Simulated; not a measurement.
# One crystal, many levels of theory: KLaMgWO6 (F-43m), part 2 of 2

What gap does each level of theory give for KLaMgWO6 (F-43m), and in what time?

Density functionals, hybrids and G0W0, plane waves, PAW. Known limits of the many-body steps: finite bands, screening cutoff and k mesh; no spin-orbit coupling in G0W0.

So far. Step 11 (G0W0@HSE06, 4×4×4 mesh, 700 empty bands, screening to …): Over all 8 irreducible mesh points the G0W0 gap is 4.593 eV, from k = Γ to k = (0.000, -0.500, -0.500). The HSE06 gap of this run on the mesh is 3.989 eV. The two states that bound the G0W0 gap lie that far apart at the start, so the correction of the gap is 4.593 − 3.989 = +0.604 eV. G0W0@HSE06 against G0W0@PBE with 740 bands: 4.593 − 4.392 = +0.201 eV.

In doubt: masses and optical values from hybrid runs of this build are listed as unsure (step 11), which bears on the screening that GW takes from such a start.

## 13. All levels together

Each gap is the least one over the points named; times are wall times on shared hosts, not benchmarks. A G0W0 time includes the run's own self-consistent start. Runs with listed points see these and the mesh alone, so an edge that moves elsewhere is missed. Rows marked * are further runs, not shown as steps, whose inputs differ from the G0W0 step on the same start in the columns given; solver thresholds can differ too. Symmetry makes (-0.500, -0.500, 0.000) and (0.000, -0.500, -0.500) one point.

```csv
level,mesh,"files, cutoff","bands summed, screening",points,gap (eV),valence top,conduction bottom,least direct gap (eV),time
LDA,6×6×6,"soft_1 PAW, 420 eV",-,mesh and listed points,2.426,Γ,"(-0.500, -0.500, 0.000)",2.472,8.8 s
PBEsol,6×6×6,"soft_1 PAW, 420 eV",-,mesh and listed points,2.474,Γ,"(-0.500, -0.500, 0.000)",2.519,8.8 s
PBE,6×6×6,"soft_1 PAW, 420 eV",-,mesh and path,2.525,Γ,"(-0.500, -0.500, 0.000)",2.568,4.9 s
PBE+SOC,6×6×6,"soft_1 PAW, 420 eV",-,mesh and listed points,2.513,Γ,"(-0.500, -0.500, 0.000)",2.561,11 s
r2SCAN,6×6×6,"soft_1 PAW, 500 eV",-,mesh and listed points,2.907,Γ,"(-0.500, -0.500, 0.000)",2.951,7.8 s
HSE06,4×4×4,"soft_1 PAW, 420 eV",-,mesh and listed points,3.989,Γ,"(-0.500, -0.500, 0.000)",4.036,32 s
PBE0,4×4×4,"soft_1 PAW, 420 eV",-,mesh and listed points,4.748,Γ,"(-0.500, -0.500, 0.000)",4.798,40 s
DDH-PBE0,4×4×4,"soft_1 PAW, 420 eV",-,mesh and listed points,4.351,Γ,"(-0.500, -0.500, 0.000)",4.399,44 s
G0W0@PBE*,4×4×4,"soft_1 PAW, 420 eV","155, 54 eV",all 8 irreducible mesh points,4.499,Γ,Γ,4.499,12 s
G0W0@PBE*,4×4×4,"soft_1 PAW, 420 eV","365, 108 eV",all 8 irreducible mesh points,4.363,Γ,Γ,4.363,15 s
G0W0@PBE,4×4×4,"soft_1 PAW, 420 eV","740, 180 eV",all 8 irreducible mesh points,4.392,Γ,Γ,4.392,23 s
G0W0@PBE*,2×2×2,"soft_1 PAW, 420 eV","365, 108 eV",all 3 irreducible mesh points,4.265,Γ,Γ,4.265,10 s
G0W0@HSE06,4×4×4,"soft_1 PAW, 420 eV","740, 180 eV",all 8 irreducible mesh points,4.593,Γ,"(0.000, -0.500, -0.500)",4.633,83 s
G0W0@r2SCAN,4×4×4,"soft_1 PAW, 500 eV","740, 180 eV",all 8 irreducible mesh points,4.426,Γ,Γ,4.426,45 s
```

## 14. Results

- LDA, over mesh and listed points: 2.426 eV
- PBEsol, over mesh and listed points: 2.474 eV
- PBE, over mesh and path: 2.525 eV
- PBE+SOC, over mesh and listed points: 2.513 eV
- r2SCAN, over mesh and listed points: 2.907 eV
- HSE06, over mesh and listed points: 3.989 eV
- PBE0, over mesh and listed points: 4.748 eV
- DDH-PBE0, over mesh and listed points: 4.351 eV
- G0W0@PBE (740 bands, 4×4×4), over all 8 irreducible mesh points: 4.392 eV
- G0W0@HSE06, over all 8 irreducible mesh points: 4.593 eV
- G0W0@r2SCAN, over all 8 irreducible mesh points: 4.426 eV
- known limits: finite bands, screening cutoff and k mesh; no spin-orbit coupling in G0W0

In words: The rows run from 2.426 eV (LDA) to 4.748 eV (PBE0). They differ in mesh, plane-wave cutoff, bands and screening cutoff of G0W0 and the points over which the gap was sought as well as in level, so only pairs that share these are like for like. PBEsol against LDA: 2.474 − 2.426 = +0.048 eV, with the same mesh, files and cutoff, and both edges at the same k points. PBE against PBEsol: 2.525 − 2.474 = +0.051 eV, with the same mesh, files and cutoff, and both edges at the same k points. PBE+SOC against PBE: 2.513 − 2.525 = −0.012 eV, with the same mesh, set of files (read in its fully relativistic form for the spin-orbit run) and cutoff, and both edges at the same k points. The spin-orbit run sees mesh and listed points alone, so its gap is an upper bound: the coupling can move an edge off these points, the more so as this crystal has no centre of inversion, and the change over the zone, its sign included where it is small, is not known. PBE0 against HSE06: 4.748 − 3.989 = +0.759 eV, with the same mesh, files and cutoff, and both edges at the same k points. DDH-PBE0 against PBE0: 4.351 − 4.748 = −0.397 eV, with the same mesh, files and cutoff, and both edges at the same k points. The dielectric-dependent hybrid took 0.205 of exact exchange, against 0.25 in PBE0. G0W0@PBE (740 bands, 4×4×4) moves the gap of its own start on the mesh by 4.392 − 2.524 = +1.868 eV, with other states at the edges (they lie 2.751 eV apart at the start). Both edges that PBE shows over mesh and path lie at k points where levels were corrected. G0W0 has the conduction bottom at another k point than that. Levels at other points were not corrected, so a lower G0W0 gap elsewhere in the zone is not ruled out. G0W0@HSE06 moves the gap of its own start on the mesh by 4.593 − 3.989 = +0.604 eV, between the same two levels. Both edges that HSE06 shows over mesh and listed points lie at k points where levels were corrected. Levels at other points were not corrected, so a lower G0W0 gap elsewhere in the zone is not ruled out. G0W0@r2SCAN moves the gap of its own start on the mesh by 4.426 − 2.907 = +1.519 eV, with other states at the edges (they lie 3.111 eV apart at the start). Both edges that r2SCAN shows over mesh and listed points lie at k points where levels were corrected. G0W0 has the conduction bottom at another k point than that. Levels at other points were not corrected, so a lower G0W0 gap elsewhere in the zone is not ruled out. What spin-orbit coupling does to the G0W0 levels was not computed, so no sum with the G0W0 gap is formed. For G0W0@PBE: from 155 bands and 54 eV to 740 bands and 180 eV the gap moves by 4.392 − 4.499 = −0.107 eV (rung by rung 4.499, 4.363, 4.392 eV); bands and screening cutoff rise together, so their parts are not told apart. The gap turns back along the series (4.499, 4.363, 4.392 eV), so no line is drawn and the limit is not known. The other G0W0 rows are shown at one basis each (740 bands), so their distance from the limit is not known here. With the 2×2×2 mesh in place of the 4×4×4 mesh and all else as in the G0W0@PBE row with 365 bands, the gap differs by 4.265 − 4.363 = −0.098 eV, and that of the start by 2.488 − 2.524 = −0.036 eV. For G0W0@PBE (740 bands, 4×4×4): the program marks 17 of the 48 corrected levels as in doubt (energies apart), neither edge state among them. For G0W0@r2SCAN: the program marks 10 of the 48 corrected levels as in doubt (energies apart), neither edge state among them. The G0W0 runs are scalar-relativistic. The cell holds La; where the f levels lie against the gap was not analysed here. G0W0@PBE runs of this series with other atomic data on the same mesh, not shown as steps, give 4.409 eV (hard PAW, 930 eV, 1084 bands, screening to 234 eV); where bands and cutoffs differ too, the part of the files is not isolated.

Wall times in the study that this comes from, which may hold more runs than are used here (KLaMgWO6, 10 atoms), all on 1 × NVIDIA H100 80GB HBM3 (shared by up to 6 runs) with 2 threads of AMD EPYC 7R13 (Zen 3), shared host:

| run | level | k-mesh | cutoff | empty bands | screening cutoff | frequencies | runs | wall time |
| --- | --- | --- | --- | --- | --- | --- | --- | --- |
| SCF and bands | PBE | 6×6×6 | 420 eV | – | – | – | 1 | 4.9 s |
| G0W0 | PBE | 2×2×2 to 4×4×4 | 420 eV to 930 eV | 115 to 1037 | 54 eV to 234 eV | contour deformation | 5 | 10 s to 1.7 min each |
| SCF and bands | HSE06 | 4×4×4 | 420 eV | – | – | – | 1 | 32 s |
| SCF and bands | r2SCAN | 6×6×6 | 500 eV | – | – | – | 1 | 7.8 s |
| SCF and bands | PBE, spin-orbit | 6×6×6 | 420 eV | – | – | – | 1 | 11 s |
| G0W0 | HSE06 | 4×4×4 | 420 eV | 700 | 180 eV | contour deformation | 1 | 83 s |
| SCF and bands | PBE0 | 4×4×4 | 420 eV | – | – | – | 1 | 40 s |
| SCF and bands | LDA | 6×6×6 | 420 eV | – | – | – | 1 | 8.8 s |
| SCF and bands | PBEsol | 6×6×6 | 420 eV | – | – | – | 1 | 8.8 s |
| G0W0 | r2SCAN | 4×4×4 | 500 eV | 700 | 180 eV | contour deformation | 1 | 45 s |
| SCF and bands | dielectric-dependent PBE0 | 4×4×4 | 420 eV | – | – | – | 1 | 44 s |

[Paths, hosts, dates, memory and timing lines, banners, echoed tables and standing remarks are left out of the program output.]

[Logs are printed without paths, hosts, clocks, repeated set-up lines and the standing remarks that a program may print on its own settings, such as how far it seeks lower states.]

[Runs of the session that timed out or met a known fault of the program may be left out.]

[Cells called generated may have been cut or substituted from an entry of the Crystallography Open Database or the Materials Project.]

[Hosts, paths, dates, database ids (printed as entryN), source tags and the programs' standing remarks are cut or masked in the printed files.]

[Where an RPA ε∞ is given, it is that of the G0W0 mesh and is not shown converged in it. Names of k-points follow the symmetry that the program found, which can be lower than the space group named. Band edges on a path are those of the sampled points; other points can move an edge, and change direct to indirect where valleys lie close.]

[Hybrid gaps are those of their k-mesh and are not shown converged in it.]
